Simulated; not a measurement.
**The vacancy V_Ga in Al3GaN4 (Pm) at charge −1**

Wanted: the geometry of V_Ga at charge −1 in Al3GaN4 (Pm), and the states that it brings. We take a cell of 96 host atoms with 1 Ga taken out.

Calculated with an electronic-structure code; plane-wave PAW DFT, PBEsol and r2SCAN; relaxation and single points of a defect supercell at fixed charge in a uniform background.

## Step 1: Set-up

The cell holds 95 atoms: 36 Al, 11 Ga and 48 N. Its edges and angles: a = 10.087 Å, b = 9.390 Å, c = 10.836 Å, α = 90.0°, β = 90.0°, γ = 90.0°. It derives from Al3GaN4 (space group Pm). Nearest the centre at fractional (0.750, 0.667, 0.333): N71 at 1.93 Å, N86 at 1.93 Å, N87 at 1.94 Å, N84 at 1.96 Å, N37 at 3.09 Å, Al83 at 3.10 Å, Al66 at 3.10 Å, Al82 at 3.10 Å. The cell carries charge −1.

Screening for the image-charge correction: ε∞ = (4.99, 4.79, 4.80), ε0 = (9.98, 8.63, 8.67), from a response run on this crystal (DFPT, PBEsol) at that run's own cell.

The cell's shortest repeat is 9.4 Å.

Spin is on, and the cell's moment is fixed at 2 μB.

## Step 2: Relaxing the atoms, PBEsol

Random displacements of about 0.05 Å break the site symmetry at the start, so that the relaxation can reach a distorted minimum if there is one. Forces are taken at one point at (¼, ¼, ¼). The cell holds 1 electron more than the neutral one, with a uniform background that keeps it neutral on the whole. The moment is locked at 2 μB to get this spin state; other moments, where tried, are runs of their own.

File qm1_M2.relax/input.yaml:

```yaml
crystal:
  lattice:
    - [5.04346018, 0.0, 0.00012639]
    - [0.0, 3.13005226, 0.0]
    - [-0.00322408, 0.0, 5.41800952]
  atoms:
    - { symbol: Al, position: [0.50022857, 0.5, 0.16733093] }
    - { symbol: Al, position: [0.00091951, 0.5, 0.83480524] }
    - { symbol: Al, position: [0.00108727, 0.0, 0.33169215] }
    - { symbol: Ga, position: [0.49941951, 0.0, 0.66620202] }
    - { symbol: "N", position: [0.11117457, 0.0, 0.66632662] }
    - { symbol: "N", position: [0.12245535, 0.5, 0.16715505] }
    - { symbol: "N", position: [0.6251239, 0.5, 0.84019356] }
    - { symbol: "N", position: [0.62319033, 0.0, 0.32629544] }
  supercell: [2, 3, 2]
  defects: [{ vacancy: 83 }]
total_charge: -1
basis:
  ecutwfc: 420
  xc_grid: 2
hamiltonian:
  xc: pbesol
kpoints:
  mp_grid: { grid: [1, 1, 1], shift: [0.25, 0.25, 0.25] }
magnetization:
  spin_polarized: true
  initial_magnetization: 2
  spin_locking: { lock_magnetization: hard }
scf:
  occupations: { method: fixed }
  max_iter: 100
output:
  forces: true
  charged_corrections: { epsilon: [4.99, 4.79, 4.8], static_epsilon: [9.98, 8.63, 8.67] }
relax:
  f_tol: 0.02
  max_steps: 80
  random_displacement: { amplitude: 0.05, seed: 974 }
checkpoint:
  write: "../qm1_M2.relax.run"
  compress: false
  write_wavefunctions: true
  write_every: 100000
```

Launch:

```sh
$ dft run input.yaml --threads 4 --pin off --max-ram 14131MiB --backend cpu --events-out ev --progress --plain --runs-dir out
```

Numbers of over 12 decimals in the logs are rounded to 6 here.

The program printed:

```text
[... repeated set-up lines and file paths are left out, and long positions are rounded to six places ...]
Engine: dft, aarch64-unknown-linux-gnu
Pseudopotentials: kind: paw
Pseudopotential: Al, paw, valence charge 3, recommended cutoff 420 eV (normal), Al.paw
Pseudopotential: Ga, paw, valence charge 13, recommended cutoff 420 eV (normal), Ga.paw
Pseudopotential: N, paw, valence charge 5, recommended cutoff 420 eV (normal), N.paw
Functional definition: PBEsol
  exchange = pbesol_x
  correlation = pbesol_c
Crystal: 95 atoms, lattice volume = 1026.364 Å³
Basis set: ecut = 420 eV, 20007 PW (Γ), exchange–correlation on 144×128×150 points (8 copies of the dense FFT grid, shifted against one another)
Bands: 342, of which v1, the nominal top of the filled ones, is band 246 counted from 1 (245 counted from 0)
Symmetry: 1 space group operations
k-points: 1
Non-local potential: Al, projectors of the file, l = 0: 2, l = 1: 2, l = 2: 1
Non-local potential: Ga, projectors of the file, l = 0: 2, l = 1: 2, l = 2: 3, l = 3: 1
Non-local potential: N, projectors of the file, l = 0: 2, l = 1: 2, l = 2: 1
PAW form: soft (Blöchl's): semilocal exchange-correlation on the pseudo side does not see the compensation charge
PAW frozen core: Al, regenerated for the run's functional, and the local potential with it (the file was generated under x = pbe(κ = 0.804, μ = 0.219515), c = pbe(β = 0.066725))
PAW frozen core: Ga, regenerated for the run's functional, and the local potential with it (the file was generated under x = pbe(κ = 0.804, μ = 0.219515), c = pbe(β = 0.066725))
PAW frozen core: N, regenerated for the run's functional, and the local potential with it (the file was generated under x = pbe(κ = 0.804, μ = 0.219515), c = pbe(β = 0.066725))
PAW one-centre angular grid: Al, 110 points (default); XC on 64 Gauss nodes
PAW one-centre angular grid: Ga, 590 points (default); XC on 64 Gauss nodes
PAW one-centre angular grid: N, 110 points (default); XC on 64 Gauss nodes
Initial density: superposition of atomic densities (chi_scale 0.1, normalization cell, long waves kept (reshape's long-wave potential 0.38 eV rms))
Starting moments: Σ|m| = 2 μB on 95 of 95 sites
Initial wavefunctions: pseudopotential atomic-orbital guess
Functional: x = pbesol(κ = 0.804, μ = 0.123457), c = pbesol(β = 0.046)
SCF iter   1: F=—  HF=-78375.952388 eV  |F-HF|=—  |Δ(HF+E_count)|=         —  Δρ=6.08e-2 (↑5.94e-2 ↓6.08e-2)  dr2=1.64e2  dr2_m=7.25e-1  M=2.000 μB ∫|m|=2.052 μB  β_m=0.30  ethr=3.10e-3  ⟨swp⟩=5.0  Hψ=2068  notcnv=0  defer=184
preconditioner: auto → Resta (q_TF=auto, 2.414 Å⁻¹)  ε∞=3.7  [insulator: Δε(μ)=0.153 eV  Ē_g=15.516 eV  n_scr=248 (ndim 8)  ℏωp=25.7 eV  f_vac=0.000  ε∞_Penn≈3.7]
spin=Collinear: Resta preconditioning applied to the charge; magnetization (m = ρ↑ − ρ↓) channel mixes plain (no charge-response kernel on spin).
SCF iter   2: F=—  HF=-78339.378718 eV  |F-HF|=—  |Δ(HF+E_count)|=    3.66e1  Δρ=3.36e-2 (↑3.14e-2 ↓3.36e-2)  dr2=4.47e1  dr2_m=5.02e-1  M=2.000 μB ∫|m|=2.054 μB  β_m=0.44  ethr=3.10e-3  ⟨swp⟩=2.5  Hψ=1200  notcnv=0  defer=187
SCF iter   3: F=—  HF=-78328.542478 eV  |F-HF|=—  |Δ(HF+E_count)|=    1.08e1  Δρ=2.29e-2 (↑1.43e-2 ↓2.29e-2)  dr2=1.51e1  dr2_m=4.66e-1  M=2.000 μB ∫|m|=2.134 μB  β_m=0.44  ethr=3.10e-3  ⟨swp⟩=3.5  Hψ=1011  notcnv=0  defer=186
SCF iter   4: F=—  HF=-78326.543733 eV  |F-HF|=—  |Δ(HF+E_count)|=    2.00e0  Δρ=1.07e-2 (↑8.84e-3 ↓1.07e-2)  dr2=2.74e0  dr2_m=8.38e-2  M=2.000 μB ∫|m|=2.103 μB  β_m=0.53  ethr=3.08e-3  ⟨swp⟩=2.5  Hψ=863  notcnv=0  defer=187
SCF iter   5: F=—  HF=-78326.522365 eV  |F-HF|=—  |Δ(HF+E_count)|=   2.14e-2  Δρ=1.33e-2 (↑3.94e-3 ↓1.33e-2)  dr2=4.23e0  dr2_m=2.86e-1  M=2.000 μB ∫|m|=2.186 μB  β_m=0.39  ethr=5.57e-4  ⟨swp⟩=2.5  Hψ=1022  notcnv=0  defer=188
SCF iter   6: F=—  HF=-78326.144111 eV  |F-HF|=—  |Δ(HF+E_count)|=   3.78e-1  Δρ=4.09e-3 (↑1.54e-3 ↓4.09e-3)  dr2=3.86e-1  dr2_m=3.01e-2  M=2.000 μB ∫|m|=2.152 μB  β_m=0.43  ethr=5.57e-4  ⟨swp⟩=2.5  Hψ=797  notcnv=0  defer=187
SCF iter   7: F=—  HF=-78326.150159 eV  |F-HF|=—  |Δ(HF+E_count)|=   6.05e-3  Δρ=4.23e-3 (↑1.14e-3 ↓4.23e-3)  dr2=3.12e-1  dr2_m=4.10e-2  M=2.000 μB ∫|m|=2.160 μB  β_m=0.40  ethr=7.84e-5  ⟨swp⟩=2.0  Hψ=725  notcnv=0  defer=188
SCF iter   8: F=—  HF=-78326.152832 eV  |F-HF|=—  |Δ(HF+E_count)|=   2.67e-3  Δρ=3.11e-3 (↑6.04e-4 ↓3.11e-3)  dr2=1.57e-1  dr2_m=2.37e-2  M=2.000 μB ∫|m|=2.166 μB  β_m=0.50  ethr=6.33e-5  ⟨swp⟩=2.0  Hψ=504  notcnv=0  defer=185
SCF iter   9: F=—  HF=-78326.153278 eV  |F-HF|=—  |Δ(HF+E_count)|=   4.46e-4  Δρ=9.38e-4 (↑1.91e-4 ↓9.38e-4)  dr2=1.67e-2  dr2_m=1.85e-3  M=2.000 μB ∫|m|=2.175 μB  β_m=0.47  ethr=3.19e-5  ⟨swp⟩=2.0  Hψ=658  notcnv=0  defer=187
SCF iter  10: F=—  HF=-78326.152733 eV  |F-HF|=—  |Δ(HF+E_count)|=   5.45e-4  Δρ=3.44e-4 (↑9.48e-5 ↓3.44e-4)  dr2=1.84e-3  dr2_m=3.33e-4  M=2.000 μB ∫|m|=2.176 μB  β_m=0.72  ethr=3.40e-6  ⟨swp⟩=2.0  Hψ=506  notcnv=0  defer=187
SCF iter  11: F=—  HF=-78326.152934 eV  |F-HF|=—  |Δ(HF+E_count)|=   2.01e-4  Δρ=8.69e-5 (↑4.49e-5 ↓8.69e-5)  dr2=1.65e-4  dr2_m=1.77e-5  M=2.000 μB ∫|m|=2.177 μB  β_m=0.65  ethr=3.74e-7  ⟨swp⟩=2.0  Hψ=755  notcnv=0  defer=185
SCF iter  12: F=—  HF=-78326.152920 eV  |F-HF|=—  |Δ(HF+E_count)|=   1.43e-5  Δρ=3.89e-5 (↑1.07e-5 ↓3.89e-5)  dr2=3.16e-5  dr2_m=3.50e-6  M=2.000 μB ∫|m|=2.177 μB  β_m=0.66  ethr=3.36e-8  ⟨swp⟩=2.0  Hψ=942  notcnv=0  defer=185
SCF iter  13: F=-78326.152919 eV  HF=-78326.152919 eV  |F-HF|=4.19e-7  |Δ(HF+E_count)|=   8.82e-7  Δρ=8.83e-6 (↑4.11e-6 ↓8.83e-6)  dr2=9.99e-7  dr2_m=2.02e-7  M=2.000 μB ∫|m|=2.177 μB  ethr=2.03e-9  ⟨swp⟩=3.0  Hψ=1599  notcnv=0
SCF 1 converged in 13 iterations: F = -78326.152919 eV  dr2 = 9.99e-7
  greatest PAW one-centre occupation: 0.996 electrons in one spin orbital (limit 2), on the Ga atom at site 67 (counted from 0), in its partial waves of l = 2
relax step   1: F+E_penalty+E_count = -78326.15291884 eV  Δ(F+E_penalty+E_count) = +0.000e0 eV  max|allowed force component| = 2.558e0 eV/Å  Δτ_max = 0.0000 Å  (13 SCF iters, dr2 threshold 1.00e-5 eV, accepted)
[... the SCF cycles and remarks between the steps are left out from here to the last step ...]
relax step   2: F+E_penalty+E_count = -78328.31246217 eV  Δ(F+E_penalty+E_count) = -2.160e0 eV  max|allowed force component| = 1.322e0 eV/Å  Δτ_max = 0.1039 Å  (10 SCF iters, dr2 threshold 1.00e-4 eV, accepted)
relax step   3: F+E_penalty+E_count = -78329.19603908 eV  Δ(F+E_penalty+E_count) = -8.836e-1 eV  max|allowed force component| = 2.349e-1 eV/Å  Δτ_max = 0.0907 Å  (10 SCF iters, dr2 threshold 1.00e-4 eV, accepted)
relax step   4: F+E_penalty+E_count = -78329.21358514 eV  Δ(F+E_penalty+E_count) = -1.755e-2 eV  max|allowed force component| = 6.393e-2 eV/Å  Δτ_max = 0.0195 Å  (11 SCF iters, dr2 threshold 3.45e-6 eV, accepted)
SCF iter   1: F=—  HF=-78329.215270 eV  |F-HF|=—  |Δ(HF+E_count)|=         —  Δρ=4.71e-4 (↑2.68e-4 ↓4.71e-4)  dr2=2.48e-3  dr2_m=6.36e-4  M=2.000 μB ∫|m|=2.171 μB  β_m=0.30  ethr=5.42e-6  ⟨swp⟩=5.0  Hψ=1507  notcnv=0  defer=188
SCF iter   2: F=—  HF=-78329.215304 eV  |F-HF|=—  |Δ(HF+E_count)|=   3.41e-5  Δρ=4.85e-4 (↑1.89e-4 ↓4.85e-4)  dr2=3.83e-3  dr2_m=5.96e-4  M=2.000 μB ∫|m|=2.171 μB  β_m=0.30  ethr=5.04e-7  ⟨swp⟩=2.0  Hψ=704  notcnv=0  defer=185
SCF iter   3: F=—  HF=-78329.215737 eV  |F-HF|=—  |Δ(HF+E_count)|=   4.33e-4  Δρ=9.59e-4 (↑1.47e-4 ↓9.59e-4)  dr2=1.91e-2  dr2_m=2.06e-3  M=2.000 μB ∫|m|=2.172 μB  β_m=0.08  ethr=5.04e-7  ⟨swp⟩=2.0  Hψ=719  notcnv=0  defer=184  recentre
SCF iter   4: F=—  HF=-78329.215271 eV  |F-HF|=—  |Δ(HF+E_count)|=   4.66e-4  Δρ=2.17e-4 (↑1.34e-4 ↓2.17e-4)  dr2=4.35e-4  dr2_m=1.56e-4  M=2.000 μB ∫|m|=2.171 μB  β_m=0.23  ethr=5.04e-7  ⟨swp⟩=2.0  Hψ=682  notcnv=0  defer=184
SCF iter   5: F=—  HF=-78329.215358 eV  |F-HF|=—  |Δ(HF+E_count)|=   8.66e-5  Δρ=8.01e-5 (↑2.94e-5 ↓8.01e-5)  dr2=1.49e-4  dr2_m=1.12e-5  M=2.000 μB ∫|m|=2.171 μB  β_m=0.20  ethr=8.84e-8  ⟨swp⟩=2.0  Hψ=929  notcnv=0  defer=184
SCF iter   6: F=—  HF=-78329.215350 eV  |F-HF|=—  |Δ(HF+E_count)|=   7.65e-6  Δρ=3.59e-5 (↑2.02e-5 ↓3.59e-5)  dr2=2.85e-5  dr2_m=1.57e-6  M=2.000 μB ∫|m|=2.171 μB  β_m=0.60  ethr=3.03e-8  ⟨swp⟩=2.0  Hψ=505  notcnv=0  defer=184
SCF iter   7: F=—  HF=-78329.215483 eV  |F-HF|=—  |Δ(HF+E_count)|=   1.33e-4  Δρ=3.49e-5 (↑1.18e-5 ↓3.49e-5)  dr2=2.75e-5  dr2_m=2.03e-6  M=2.000 μB ∫|m|=2.171 μB  β_m=0.55  ethr=5.79e-9  ⟨swp⟩=2.0  Hψ=927  notcnv=0  defer=184
SCF iter   8: F=—  HF=-78329.215481 eV  |F-HF|=—  |Δ(HF+E_count)|=   1.79e-6  Δρ=9.32e-6 (↑4.08e-6 ↓9.32e-6)  dr2=2.02e-6  dr2_m=1.74e-7  M=2.000 μB ∫|m|=2.171 μB  β_m=0.54  ethr=5.58e-9  ⟨swp⟩=2.0  Hψ=859  notcnv=0  defer=184
iter 9 did not close the SCF: its close was put off for a magnetic moment that had not settled (scf_convergence_deferred on its scf_iter line)
SCF iter   9: F=-78329.215481 eV  HF=-78329.215481 eV  |F-HF|=2.63e-9  |Δ(HF+E_count)|=   1.31e-7  Δρ=1.83e-6 (↑1.59e-6 ↓1.83e-6)  dr2=7.49e-8  dr2_m=9.41e-9  M=2.000 μB ∫|m|=2.171 μB  β_m=0.75  ethr=2.03e-11  ⟨swp⟩=2.5  Hψ=2139  notcnv=0
SCF iter  10: F=-78329.215481 eV  HF=-78329.215481 eV  |F-HF|=1.89e-8  |Δ(HF+E_count)|=   2.04e-8  Δρ=9.84e-7 (↑6.73e-7 ↓9.84e-7)  dr2=2.88e-8  dr2_m=1.48e-9  M=2.000 μB ∫|m|=2.171 μB  ethr=1.52e-11  ⟨swp⟩=1.0  Hψ=1662  notcnv=0
SCF 5 converged in 10 iterations: F = -78329.215481 eV  dr2 = 2.88e-8
relax step   5: F+E_penalty+E_count = -78329.21548084 eV  Δ(F+E_penalty+E_count) = -1.896e-3 eV  max|allowed force component| = 1.078e-2 eV/Å  Δτ_max = 0.0140 Å  (10 SCF iters, accepted)
NSCF: frozen V_eff on 1 k-points
the band table was solved once a step of the walk had ended and its energy, with any forces and stress, was formed, with the checks that follow a solve (3277 applications of the Hamiltonian). They found nothing against the state; [...]
SCF converged after 10 iterations
Stability checked in part: among states of this total moment the steps that led to this state did not find it unstable. No probe was made; neither looks for a lower state of another moment (fixed_total_moment; see scf.lower_state_search)
Magnetization: 2.0000 μB (247.0000 up, 245.0000 down)
Absolute magnetization: 2.1756 μB (∫|ρ↑−ρ↓|, with the PAW one-centre terms)
Spin contamination: 0.0088 ħ² per cell (⟨S²⟩ above its minimum at these occupations)
Per-site moments (μB) at R_I (Å): [(2.1706097553008754e-5, 0.776256), (-0.000221799, 0.781484), (8.575273421919707e-5, 0.780912), [... 92 left out ...]
Free energy (F): -78329.215481 eV
Harris-Foulkes:  -78329.215481 eV  (|F-HF|=1.89e-8)
Internal energy: -78329.215481 eV  (E = F + TS)
E sigma→0 (E₀):  -78329.215481 eV
Fermi energy:    8.160557 (↑ 7.710735, ↓ 8.160557) eV
--- Per-component energies (eV) ---
  E_band       = 191.743600
  E_kinetic    = 8564.843324
  E_local      = -36651.595174  (includes V_loc(G=0)·N_el)
  E_nonlocal   = 7285.954366
  E_hartree    = 16041.688204
  E_xc         = -5094.062411
  E_vxc        = -5423.621978  (∫ρ·V_xc dr)
  E_paw        = -43757.962493  (= ΣΔE_a)
  E_vpaw       = -5667.217125  (= ΣTr[D̂ρ^β])
  E_aug_tail   = 0.003611  (compensation charges beyond the density's cutoff)
  E_ewald      = -24729.615413
  E_core_change = 11.530504  (= ΣΔE_core)
  E_smearing   = -0.000000  (= −TS)
  E_closure    = -0.000000  (closes the sum)
  E_deformation_potential = -17.096136  (in the stress; not in F)
  Σ components = -78329.215481   (vs F -78329.215481, Δ=0.00e0)
--- Forces (eV/Å), atoms counted from 1 ---
  atom   1  Al     0.00224310     0.00101875    -0.00078932
  atom   2  Al    -0.00257580     0.00060395     0.00052328
  [... 15 atoms left out ...]
  atom  18  Al     0.00696477     0.00381673    -0.00167685
  [... 15 atoms left out ...]
  atom  34  Al     0.00423804    -0.00336745    -0.00206622
  [... 2 atoms left out ...]
  atom  37  N      0.00011089     0.00164078     0.00357953
  [... 28 atoms left out ...]
  atom  66  Al    -0.00380245    -0.00169319     0.00063346
  [... 4 atoms left out ...]
  atom  71  N      0.00325996     0.00173560    -0.00099172
  [... 10 atoms left out ...]
  atom  82  Al    -0.00246896     0.00121640     0.00121874
  atom  83  Al    -0.00544973    -0.00025903    -0.00568113
  atom  84  N      0.00290325     0.00307172     0.00113536
  [... 1 atom left out ...]
  atom  86  N      0.00013263    -0.00137417    -0.00227426
  atom  87  N     -0.00590963     0.00162592     0.00111073
  [... 8 atoms left out ...]
  max |Σ_I F_I| component: 6.14e-5 eV/Å
--- Charged-cell corrections in eV (Makov–Payne, q = -1.000 e, ε = [9.980, 8.630, 8.670]) ---
  F (periodic)     = -78329.215481  (uncorrected; the corrections below are reported, never added to it)
  E_corr1          = +0.221687  (monopole, q²α_M/2ε̄L, of the cell on which ε is isotropic)
  F Makov-Payne    = -78328.993794  (F + E_corr1; no measured alignment; for a localised charge, not one spread in a band: unchecked)
  no potential alignment in this run, which stands beside a crystal: run the host's input off dft write-host-input, and read the two finished runs by dft place-levels (neither reads a slab, a wire or a sheet, whose cell leaves a vacuum)
--- Band table (eV) ---
  k-point 0 ↑: bands = ["-7.7873", "-7.4572", "-7.3990", "-7.3427", [... 334 left out ...] "17.2104", "17.2346", "17.2809", "17.3186"]
  k-point 0 ↓: bands = ["-7.7742", "-7.4415", "-7.3827", "-7.3274", [... 334 left out ...] "17.2220", "17.2495", "17.2971", "17.3361"]
--- Relaxed structure (5 steps of the walk, 5 accepted, 0 SCFs on fresh bases) ---
  F+E_penalty+E_count = -78329.21548084 eV   max|allowed force component| = 1.078e-2 eV/Å
  atoms:
    - { symbol: Al, position: [0.249495, 0.166142, 0.083861] }
    - { symbol: Al, position: [-0.000559, 0.166150, 0.416640] }
    [... 15 atoms left out ...]
    - { symbol: Al, position: [-0.000469, 0.500541, 0.416931] }
    [... 15 atoms left out ...]
    - { symbol: Al, position: [-0.001113, 0.831678, 0.417024] }
    [... 2 atoms left out ...]
    - { symbol: N, position: [0.057739, 0.666172, 0.333292] }
    [... 28 atoms left out ...]
    - { symbol: Al, position: [0.503748, 0.499815, 0.417228] }
    [... 4 atoms left out ...]
    - { symbol: N, position: [0.817281, 0.485504, 0.427471] }
    [... 10 atoms left out ...]
    - { symbol: Al, position: [0.503804, 0.832911, 0.417316] }
    - { symbol: Al, position: [0.503444, 0.666247, 0.165413] }
    - { symbol: N, position: [0.540348, 0.666437, 0.332326] }
    [... 1 atom left out ...]
    - { symbol: N, position: [0.816730, 0.846142, 0.427390] }
    - { symbol: N, position: [0.815158, 0.665754, 0.148548] }
    [... 8 atoms left out ...]
```

It took 4.3 min on 4 threads of Arm Neoverse V2, shared host; peak memory 3.7 GiB; 17 min of CPU time.

Step by step:

```
step  energy less that of the first step (eV)  largest force component (eV/Å)
   1                                   0.0000                          2.5576
   2                                  -2.1595                          1.3218
   3                                  -3.0431                          0.2349
   4                                  -3.0607                          0.0639
   5                                  -3.0626                          0.0108
```

The atoms that moved most (Å, from the sites as typed, ahead of the random displacement, the mean shift of all atoms taken out):

```csv
atom,dx,dy,dz,length
N87,0.038,-0.005,-0.159,0.163
N71,0.049,-0.132,0.080,0.162
N86,0.044,0.124,0.079,0.153
N84,-0.152,0.002,-0.009,0.152
Ga52,-0.004,-0.040,-0.012,0.042
Ga68,-0.003,0.034,-0.013,0.037
Al82,0.036,0.000,-0.001,0.036
Al66,0.035,0.002,-0.002,0.035
```

The largest force component ends at 0.0108 eV/Å, within the tolerance of 0.02 eV/Å. The energy fell by 3.06 eV, counted from the randomly displaced start.

The atoms nearest to the centre after the run:

| atom | distance (Å) |
| --- | --- |
| N86 | 2.083 |
| N71 | 2.098 |
| N87 | 2.106 |
| N84 | 2.112 |
| Al82 | 3.070 |
| Al66 | 3.073 |
| Al83 | 3.077 |
| Al35 | 3.083 |
| Ga52 | 3.087 |
| Al34 | 3.089 |
| Al18 | 3.099 |
| Ga68 | 3.100 |
| N37 | 3.107 |
| Al81 | 3.108 |
| Al65 | 3.115 |
| Al73 | 3.131 |

(Part 1 of 3 ends here.)

[Logs are printed without paths, hosts, clocks, repeated set-up lines and the standing remarks that a program may print on its own settings, such as how far it seeks lower states.]

[Hosts, paths, dates, database ids (printed as entryN), source tags and the programs' standing remarks are cut or masked in the printed files.]

[A defect's name tells the site on which it was built; relaxed atoms can leave that site.]

[For some hosts the program warned that the k-mesh of the response run may be too coarse for force constants and the static dielectric constant; such warnings are not shown here.]
